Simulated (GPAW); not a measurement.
## Monolayer T-PtS2: surface electronic structure

Wanted: the bands by layer, the work function or ionisation potential, and valence spectra of monolayer T-PtS2. Spin–orbit coupling is left out of the bands unless a step names it.

Calculated with GPAW 26.7.0; DFT, PBEsol, PAW datasets of GPAW, plane waves, scalar-relativistic.

This is a report of a sequence of runs, with most program output left out.

**1. The structure**

The cell holds 3 atoms: 2 S and 1 Pt. Cell: a = 3.543 Å, b = 3.543 Å, c = 17.288 Å, α = 90.0°, β = 90.0°, γ = 120.0°. It derives from PtS2. How the cell was made: sheets cut from a layered crystal; 1 sheet. Regions: L1, 1 atom (1 S); L2, 1 atom (1 Pt); L3, 1 atom (1 S). Vacuum lies along c.

Coordinates:

```xyz
3
Lattice="3.5432 0.0000 0.0000 -1.7716 3.0685 0.0000 0.0000 0.0000 17.2876" Properties=species:S:1:pos:R:3
S     0.0000    2.0457    9.7876
Pt    0.0000    0.0000    8.6438
S     1.7716    1.0228    7.5000
```

**2. Relaxation**

Levels and vacuum steps follow bond lengths, so the atoms are relaxed first.

The input, run.py:

```python
import json
import numpy as np
from ase import Atoms
from ase.parallel import paropen
from gpaw import GPAW, PW, FermiDirac, Mixer, MixerDif, setup_paths
from ase.constraints import FixAtoms
from ase.optimize import BFGS

setup_paths.insert(0, '.')
atoms = Atoms(['S', 'Pt', 'S'],
              cell=[[3.5432, 0.0, 0.0], [-1.7716, 3.068501, 0.0], [0.0, 0.0, 17.287615]],
              scaled_positions=[[0.333333, 0.666667, 0.566163], [0.0, 0.0, 0.5], [0.666667, 0.333333, 0.433837]],
              pbc=(True, True, True))
params = dict(mode=PW(420),
              xc='PBEsol',
              kpts={'size': (6, 6, 1), 'gamma': True},
              occupations=FermiDirac(0.02),
              nbands=-8,
              maxiter=200,
              txt='gs.txt',
              mixer=Mixer(0.05, 8, 80))
atoms.calc = calc = GPAW(**params)
opt = BFGS(atoms, trajectory='relax.traj', logfile='relax.log')
done = opt.run(fmax=0.03, steps=45)
atoms.get_potential_energy()
ef = calc.get_fermi_level()
nk, ns = len(calc.get_ibz_k_points()), calc.get_number_of_spins()
out = dict(free=atoms.get_potential_energy(force_consistent=True), ef=ef, nel=calc.get_number_of_electrons(), cell=atoms.cell[:], frac=atoms.get_scaled_positions(wrap=False),
           eig=[[calc.get_eigenvalues(k, s) for k in range(nk)] for s in range(ns)], forces=atoms.get_forces(apply_constraint=False), done=bool(done))
out['v'] = calc.get_electrostatic_potential().mean(axis=(0, 1))
with paropen('out.json', 'w') as f:
    json.dump(out, f, default=lambda a: a.tolist())
```

The run is started by

```console
> gpaw-setup -f PBEsol S > setup.log
> gpaw-setup -f PBEsol Pt > setup.log
> OMP_NUM_THREADS=1 mpirun -n 4 gpaw python run.py > run.log
```

Run time: 16 s. Hardware: 4 MPI ranks of AMD EPYC 9R45, shared host.

Step by step:

| step | energy less that of the first step (eV) | largest force (eV/Å) |
| --- | --- | --- |
| 1 | 0.0000 | 0.9509 |
| 2 | -0.0232 | 0.7731 |
| 3 | -0.0649 | 0.0440 |
| 4 | -0.0650 | 0.0249 |

The atoms that moved most (Å):

| atom | dx | dy | dz | length |
| --- | --- | --- | --- | --- |
| S1 | 0.000 | 0.000 | 0.069 | 0.069 |
| S3 | 0.000 | 0.000 | -0.069 | 0.069 |

The relaxed structure:

```xyz
3
Lattice="3.5432 0.0000 0.0000 -1.7716 3.0685 0.0000 0.0000 0.0000 17.2876" Properties=species:S:1:pos:R:3
S     0.0000    2.0457    9.8571
Pt    0.0000    0.0000    8.6438
S     1.7716    1.0228    7.4305
```

A gap read on the k-mesh alone can miss the band edges.

Numbers from this step:

```yaml
free_energy: -17.15 eV
fermi_energy: -2.096 eV
gap_on_the_k_mesh: 2.035 eV
ionisation_potential_upper_face: 6.353 eV
upper_vacuum_level_less_the_lowest_empty_level_kohn_sham_affinity: 4.318 eV
ionisation_potential_lower_face: 6.353 eV
```

The relaxation ends 22 meV an atom lower, with a reported largest force of 0.025 eV/Å.

**3. Bands by layer**

The main run: bands along the zone's path, the DOS and the planar potential.

The input, run.py:

```python
import json
import numpy as np
from ase import Atoms
from ase.parallel import paropen
from gpaw import GPAW, PW, FermiDirac, Mixer, MixerDif, setup_paths

setup_paths.insert(0, '.')
atoms = Atoms(['S', 'Pt', 'S'],
              cell=[[3.5432, 0.0, 0.0], [-1.7716, 3.068501, 0.0], [0.0, 0.0, 17.287615]],
              scaled_positions=[[0.333332, 0.666664, 0.570183], [-0.0, -0.0, 0.5], [0.666668, 0.333336, 0.429817]],
              pbc=(True, True, True))
params = dict(mode=PW(420),
              xc='PBEsol',
              kpts={'size': (12, 12, 1), 'gamma': True},
              occupations=FermiDirac(0.02),
              nbands=-8,
              maxiter=200,
              txt='gs.txt',
              mixer=Mixer(0.05, 8, 80))
atoms.calc = calc = GPAW(**params)
atoms.get_potential_energy()
ef = calc.get_fermi_level()
nk, ns = len(calc.get_ibz_k_points()), calc.get_number_of_spins()
out = dict(free=atoms.get_potential_energy(force_consistent=True), ef=ef, nel=calc.get_number_of_electrons(), cell=atoms.cell[:], frac=atoms.get_scaled_positions(wrap=False),
           eig=[[calc.get_eigenvalues(k, s) for k in range(nk)] for s in range(ns)], forces=atoms.get_forces(apply_constraint=False))
out['v'] = calc.get_electrostatic_potential().mean(axis=(0, 1))
out['site_potential'] = calc.get_atomic_electrostatic_potentials()
dos = calc.dos(shift_fermi_level=False)
e = ef + np.arange(-30, 12, 0.05)
out['e'], out['dos'] = e - ef, dos.raw_dos(e, width=0.12)
kpts = [[0.333333, 0.333333, 0.0], [0.316667, 0.316667, 0.0], [0.3, 0.3, 0.0], [0.283333, 0.283333, 0.0], ..., [0.35, 0.3, 0.0]]  # list cut here
bands = calc.fixed_density(kpts=kpts, symmetry='off', txt='bands.txt', convergence={'bands': -2})
out['band_e'] = [[bands.get_eigenvalues(k, s) for k in range(len(kpts))] for s in range(ns)]
bands.write('bands.gpw', mode='all')
with paropen('out.json', 'w') as f:
    json.dump(out, f, default=lambda a: a.tolist())
```

It took 26 s on 4 MPI ranks.

This step gave:

- Fermi energy: -1.672 eV
- gap on the k-mesh: 1.752 eV
- ionisation potential, upper face: 6.350 eV
- upper vacuum level less the lowest empty level (Kohn–Sham affinity): 4.598 eV
- ionisation potential, lower face: 6.350 eV

A(k,E), total over k along the path and E. Zero: valence-band maximum.

Ten even steps from '_' (0.01 eV⁻¹) to '@' (3.42 eV⁻¹), each cell a mean:
```
______________::++==++******++++**++::______..::....::::____
________________..--++******++--....::--::::::::::::..______
____________________..::::::..__________..........__________
____________________________________________________________
________________________..__________________________________
__________________..--++**++--::..........::::--::..________
..::::----::....--====::....------------========++++==--::..
++++------++++++--::__________::--::::--::..______..::==++++
__..............________________..::..______________________
____________________________________________________________
______....::----==----::::::--------..______________________
::------::--++########%%%%%%######%%##==--..________..::::::
++==--::--++--......--++++++--......--**++==--::::++++++++++
....::====::....::--::..__..::--::....::==****##**--::......
==++**++--------::..__________....::----==++##@@%%****++++==
==--::......____..::--++++++==::......::--==--::--==------==
****++--::::::==**++==::::::==++++------::::::..::--++******
::::--++****++==....__________..::----------++****++==--::::
..::--========--::......____....::--========--::::::::--::..
%%**++==++****++++++++++==++++++++++++++==------------==**%%
::------::::::::--==++******++++==--::----::..__....::----::
__________________________________________::--------::..____
```
Columns: k along the path (Å⁻¹) from 0 to 2.80; rows upwards: E (eV) from -6.77 to 6.63.

A(k,E), top over k along the path and E. Zero: valence-band maximum.

Values in eV⁻¹, 12 rows by 16 columns, each cell a mean:
```
0.002 0.025 0.025 0.048 0.351 0.430 0.396 0.426 0.430 0.240 0.082 0.070 0.109 0.099 0.076 0.010
0.003 0.005 0.005 0.006 0.025 0.079 0.179 0.126 0.042 0.020 0.035 0.069 0.068 0.029 0.008 0.003
0.007 0.008 0.008 0.007 0.014 0.029 0.062 0.043 0.020 0.014 0.014 0.021 0.027 0.018 0.010 0.007
0.084 0.087 0.080 0.066 0.082 0.106 0.082 0.098 0.086 0.066 0.095 0.138 0.139 0.144 0.119 0.086
0.098 0.088 0.087 0.091 0.062 0.021 0.013 0.015 0.049 0.085 0.067 0.020 0.013 0.017 0.055 0.096
0.019 0.027 0.056 0.087 0.102 0.070 0.038 0.052 0.089 0.075 0.030 0.012 0.009 0.010 0.015 0.018
0.154 0.123 0.129 0.177 0.182 0.212 0.272 0.241 0.188 0.194 0.177 0.106 0.044 0.078 0.140 0.156
0.058 0.110 0.101 0.048 0.054 0.057 0.034 0.046 0.060 0.053 0.087 0.160 0.201 0.141 0.078 0.055
0.094 0.047 0.025 0.022 0.022 0.019 0.014 0.016 0.020 0.024 0.035 0.045 0.044 0.077 0.085 0.097
0.122 0.128 0.111 0.076 0.036 0.013 0.010 0.011 0.023 0.052 0.081 0.099 0.116 0.115 0.125 0.121
0.058 0.059 0.079 0.098 0.106 0.098 0.091 0.094 0.102 0.099 0.074 0.045 0.027 0.028 0.038 0.057
0.017 0.021 0.016 0.016 0.022 0.023 0.023 0.023 0.023 0.021 0.026 0.029 0.026 0.027 0.026 0.018
```
Columns: k along the path (Å⁻¹) from 0 to 2.80; rows upwards: E (eV) from -6.77 to 6.63.

A(k,E), middle over k along the path and E. Zero: valence-band maximum.

Ten even steps from '0' (0.00 eV⁻¹) to '9' (1.58 eV⁻¹), each cell a mean:
```
000000000010001111000000001100
000000000011111000111111110000
000000000000000000000000000000
000000000000000000000000000000
000000000000000000000000000000
000000000001110000000001000000
011111001110001100001222222110
221112221000000011111000001122
000000000000000001100000000000
000000000000000000000000000000
000001111110001111000000000000
222111233322222333321000000122
432123100011211000133211133344
011321001100000110012345421100
234543221000000001122479975432
332110000135554211112332232233
553211124543223443322111123455
112333321000000012222223333211
112233332110001123322211111211
543344555544444555443222222235
122211123456665533222100001221
000000000000000000000122221000
```
Columns: k along the path (Å⁻¹) from 0 to 2.80; rows upwards: E (eV) from -6.77 to 6.63.

Peaks of A(k,E) at the labelled points: for each region the eleven nearest the zero at most, each over 6 % of that point's highest, and the highest may be left out; weight and spread sum the levels within three half widths or 0.3 eV, so near peaks share levels. Peaks of the spectral function, the first 40 of 58 rows:

| point | weight on | E (eV) | A (1/eV) | weight near the peak | rms spread of levels (eV) |
| --- | --- | --- | --- | --- | --- |
| K | total | -5.39 | 4.221 | 3 | 0.082 |
| K | total | -3.53 | 3.366 | 2 | 0 |
| K | total | -2.57 | 2.365 | 2 | 0.143 |
| K | total | -2.37 | 2.333 | 2 | 0.143 |
| K | total | -0.77 | 3.268 | 2 | 0 |
| K | total | 2.15 | 3.211 | 2 | 0 |
| K | top | -5.39 | 0.118 | 0.082 | 0.082 |
| K | top | -3.53 | 0.363 | 0.224 | 0 |
| K | top | -2.33 | 0.126 | 0.075 | 0.097 |
| K | top | -0.77 | 0.356 | 0.22 | 0 |
| K | top | 2.15 | 0.362 | 0.226 | 0 |
| K | middle | -5.37 | 1.207 | 0.85 | 0.081 |
| K | middle | -3.53 | 1.386 | 0.833 | 0 |
| K | middle | -2.61 | 0.949 | 0.589 | 0.09 |
| K | middle | -0.77 | 1.247 | 0.768 | 0 |
| K | middle | 2.15 | 0.69 | 0.427 | 0 |
| Γ | total | -5.75 | 3.501 | 3 | 0.199 |
| Γ | total | -5.39 | 2.247 | 3 | 0.199 |
| Γ | total | -3.03 | 3.255 | 2 | 0 |
| Γ | total | -0.73 | 3.613 | 4 | 0.235 |
| Γ | total | -0.29 | 3.733 | 4 | 0.235 |
| Γ | total | 3.29 | 3.237 | 2 | 0 |
| Γ | total | 5.63 | 2.657 | 2 | 0.111 |
| Γ | total | 6.35 | 2.467 | 2 | 0.134 |
| Γ | top | -5.35 | 0.203 | 0.141 | 0.139 |
| Γ | top | -0.75 | 0.525 | 0.415 | 0.191 |
| Γ | top | 3.29 | 0.252 | 0.152 | 0 |
| Γ | top | 5.53 | 0.611 | 0.451 | 0.107 |
| Γ | top | 6.31 | 0.499 | 0.312 | 0.098 |
| Γ | middle | -5.77 | 1.682 | 1.356 | 0.189 |
| Γ | middle | -3.03 | 1.649 | 1.025 | 0 |
| Γ | middle | -0.73 | 0.644 | 0.573 | 0.216 |
| Γ | middle | -0.31 | 0.439 | 0.573 | 0.216 |
| Γ | middle | 3.29 | 0.382 | 0.235 | 0 |
| Γ | middle | 5.69 | 0.401 | 0.284 | 0.099 |
| Γ | middle | 6.55 | 0.149 | 0.099 | 0.126 |
| M | total | -6.55 | 1.661 | 1 | 0 |
| M | total | -5.15 | 1.761 | 1 | 0 |
| M | total | -4.05 | 2.549 | 2 | 0.114 |
| M | total | -2.21 | 4.522 | 4 | 0.217 |

From the valence-band maximum. The planar mean, electrostatic potential by z:

| z (Å) | planar mean, electrostatic potential (eV) |
| --- | --- |
| 0.0 | 6.35 |
| 0.5 | 6.35 |
| 1.0 | 6.35 |
| 1.5 | 6.35 |
| 2.0 | 6.35 |
| 2.5 | 6.35 |
| 3.0 | 6.35 |
| 3.5 | 6.35 |
| 4.0 | 6.35 |
| 4.5 | 6.34 |
| 5.0 | 6.33 |
| 5.5 | 6.24 |
| 6.0 | 5.85 |
| 6.5 | 3.99 |
| 7.0 | -3.78 |
| 7.5 | -14.4 |
| 8.0 | -8.36 |
| 8.5 | -14.9 |
| 9.0 | -11.7 |
| 9.5 | -9.75 |
| 10.0 | -12.2 |
| 10.5 | 0.755 |
| 11.0 | 5.13 |
| 11.5 | 6.09 |
| 12.0 | 6.29 |
| 12.5 | 6.34 |
| 13.0 | 6.35 |
| 13.5 | 6.35 |
| 14.0 | 6.35 |
| 14.5 | 6.35 |
| 15.0 | 6.35 |
| 15.5 | 6.35 |
| 16.0 | 6.35 |
| 16.5 | 6.35 |
| 17.0 | 6.35 |

The DOS has structure finer than the step of the table below, so its rows give means over 1 eV, whole bins alone (the curve runs from -15.4 to 7.38 eV). Peaks (eV: height): -12.1: 6.82, -5.6: 4.64, -5.3: 6.33, -3.8: 5.43, -2.2: 7.24, -0.1: 4.91, 2.7: 4.26.

The DOS by E, zero at the valence-band maximum; means over each step:

| E (eV) | DOS (states/eV/cell) |
| --- | --- |
| -14 | 0.440 |
| -13 | 1.03 |
| -12 | 2.53 |
| -11 | 0 |
| -10 | 0 |
| -9 | 0 |
| -8 | 0 |
| -7 | 0.0651 |
| -6 | 2.13 |
| -5 | 3.35 |
| -4 | 3.03 |
| -3 | 1.50 |
| -2 | 3.03 |
| -1 | 2.71 |
| 0 | 2.19 |
| 1 | 6.4e-4 |
| 2 | 2.02 |
| 3 | 1.98 |
| 4 | 3.6e-4 |
| 5 | 0.0643 |
| 6 | 1.61 |

Electrostatic potential energy averaged over the atom's compensation charge by atom:

| atom | electrostatic potential energy averaged over the atom's compensation charge (eV) |
| --- | --- |
| S1 | -190 |
| Pt2 | -95 |
| S3 | -190 |

States with weight above 0.08 nearest the zero at K of the zone, within the window kept, -6.5 to 6.9 eV (levels that the program groups as degenerate share a row):

| E (eV) | weight, total | weight, top | weight, middle |
| --- | --- | --- | --- |
| -5.52 | 1.00 | 0.03 | 0.27 |
| -5.35 | 2.00 | 0.05 | 0.58 |
| -3.54 | 2.00 | 0.22 | 0.83 |
| -2.61 | 1.00 | 0.01 | 0.52 |
| -2.33 | 1.00 | 0.07 | 0.07 |
| -0.77 | 2.00 | 0.22 | 0.77 |
| 2.15 | 2.00 | 0.23 | 0.43 |

States with weight above 0.08 nearest the zero at Γ of the zone, within the window kept, -6.5 to 6.9 eV (levels that the program groups as degenerate share a row):

| E (eV) | weight, total | weight, top | weight, middle |
| --- | --- | --- | --- |
| -5.77 | 2.00 | 0.02 | 0.98 |
| -5.34 | 1.00 | 0.12 | 0.37 |
| -3.02 | 2.00 | 0.01 | 1.02 |
| -0.79 | 1.00 | 0.14 | 0.10 |
| -0.71 | 1.00 | 0.18 | 0.27 |
| -0.28 | 2.00 | 0.09 | 0.20 |
| 3.28 | 2.00 | 0.15 | 0.23 |
| 5.49 | 1.00 | 0.28 | 0.08 |
| 5.71 | 1.00 | 0.17 | 0.21 |
| 6.31 | 1.00 | 0.26 | 0.03 |

States with weight above 0.08 nearest the zero at M of the zone, within the window kept, -6.5 to 6.9 eV (levels that the program groups as degenerate share a row):

| E (eV) | weight, total | weight, top | weight, middle |
| --- | --- | --- | --- |
| -5.14 | 1.00 | 0.01 | 0.31 |
| -4.16 | 1.00 | 0.08 | 0.30 |
| -3.93 | 1.00 | 0.08 | 0.18 |
| -2.31 | 1.00 | 0.00 | 0.77 |
| -2.23 | 1.00 | 0.04 | 0.52 |
| -2.11 | 1.00 | 0.03 | 0.20 |
| -1.75 | 1.00 | 0.09 | 0.37 |
| -1.43 | 1.00 | 0.16 | 0.21 |
| 2.86 | 1.00 | 0.12 | 0.29 |
| 3.05 | 1.00 | 0.08 | 0.10 |

The largest force component on a free atom is 0.008 eV/Å, so the atoms are at rest for these settings too.

**4. Other settings: kpts = [16, 16, 1]**

This step: DFT, PBEsol, PAW datasets of GPAW, plane waves, scalar-relativistic; changed: kpts = [16, 16, 1] (GPAW 26.7.0).

Some settings are changed to see whether the read-outs move.

run.py: that of step 3 with these lines changed.

```diff
@@ -13,3 +13,3 @@
               xc='PBEsol',
-              kpts={'size': (12, 12, 1), 'gamma': True},
+              kpts={'size': (16, 16, 1), 'gamma': True},
               occupations=FermiDirac(0.02),
@@ -26,3 +26,2 @@
 out['v'] = calc.get_electrostatic_potential().mean(axis=(0, 1))
-out['site_potential'] = calc.get_atomic_electrostatic_potentials()
 dos = calc.dos(shift_fermi_level=False)
@@ -30,6 +29,2 @@
 out['e'], out['dos'] = e - ef, dos.raw_dos(e, width=0.12)
-kpts = [[0.333333, 0.333333, 0.0], [0.316667, 0.316667, 0.0], [0.3, 0.3, 0.0], [0.283333, 0.283333, 0.0], ..., [0.35, 0.3, 0.0]]  # list cut here
-bands = calc.fixed_density(kpts=kpts, symmetry='off', txt='bands.txt', convergence={'bands': -2})
-out['band_e'] = [[bands.get_eigenvalues(k, s) for k in range(len(kpts))] for s in range(ns)]
-bands.write('bands.gpw', mode='all')
 with paropen('out.json', 'w') as f:
```

Wall time 18 s (4 MPI ranks); 70 s of CPU time.

Numbers from this step:

```
Fermi energy                     : -1.668 eV
gap on the k-mesh                : 1.769 eV
ionisation potential, upper face : 6.368 eV
ionisation potential, lower face : 6.368 eV
```

The DOS has structure finer than the step of the table below, so its rows give means over 1 eV, whole bins alone (the curve runs from -15.4 to 7.4 eV). Peaks (eV: height): -12.1: 6.81, -5.6: 4.55, -5.3: 6.3, -3.7: 4.88, -2.2: 7.13, -0.2: 4.81, 2.7: 4.12.

DOS against E, zero at the valence-band maximum; means over each step:

| E (eV) | DOS (states/eV/cell) |
| --- | --- |
| -14 | 0.422 |
| -13 | 1.03 |
| -12 | 2.55 |
| -11 | 0 |
| -10 | 0 |
| -9 | 0 |
| -8 | 0 |
| -7 | 0.0558 |
| -6 | 2.08 |
| -5 | 3.38 |
| -4 | 3.01 |
| -3 | 1.53 |
| -2 | 2.98 |
| -1 | 2.70 |
| 0 | 2.26 |
| 1 | 1.0e-4 |
| 2 | 1.99 |
| 3 | 2.01 |
| 4 | 2.5e-4 |
| 5 | 0.0465 |
| 6 | 1.56 |

Side by side:

| quantity | this run | base run | difference |
| --- | --- | --- | --- |
| ionisation potential, upper face (eV) | 6.3676 | 6.3504 | 0.0172 |
| gap on the k-mesh (eV) | 1.7694 | 1.7522 | 0.0172 |

The ionisation potential, upper vacuum level less the lowest empty level (Kohn–Sham affinity) and gap on the k-mesh move by 0.02 eV at most against the base run, so this change doesn't matter for them.

**5. What came out**

```
ionisation potential          : 6.35 eV
electron affinity (Kohn–Sham) : 4.60 eV
```

The valence top of monolayer T-PtS2 lies 6.35 eV below the vacuum and the lowest empty level 4.60 eV. The gap on the path is indirect, from a point between K and Γ to a point between Γ and M. The in-plane lattice is the parent's, not this functional's own, and band edges are sensitive to such strain. Spin–orbit coupling is left out, which matters for the heavy atoms here. The affinity uses the Kohn–Sham gap, which is too small, so the true affinity is lower and the true ionisation potential usually higher.

[Logs are printed without paths, hosts, clocks, repeated set-up lines and the standing remarks that a program may print on its own settings, such as how far it seeks lower states.]

[Hosts, paths, dates, database ids (printed as entryN), source tags and the programs' standing remarks are cut or masked in the printed files.]

[Maps of the electrostatic potential energy from the unnamed code leave out the sawtooth potential of an applied field or a dipole correction, so their vacuum need not be flat; work functions include it.]
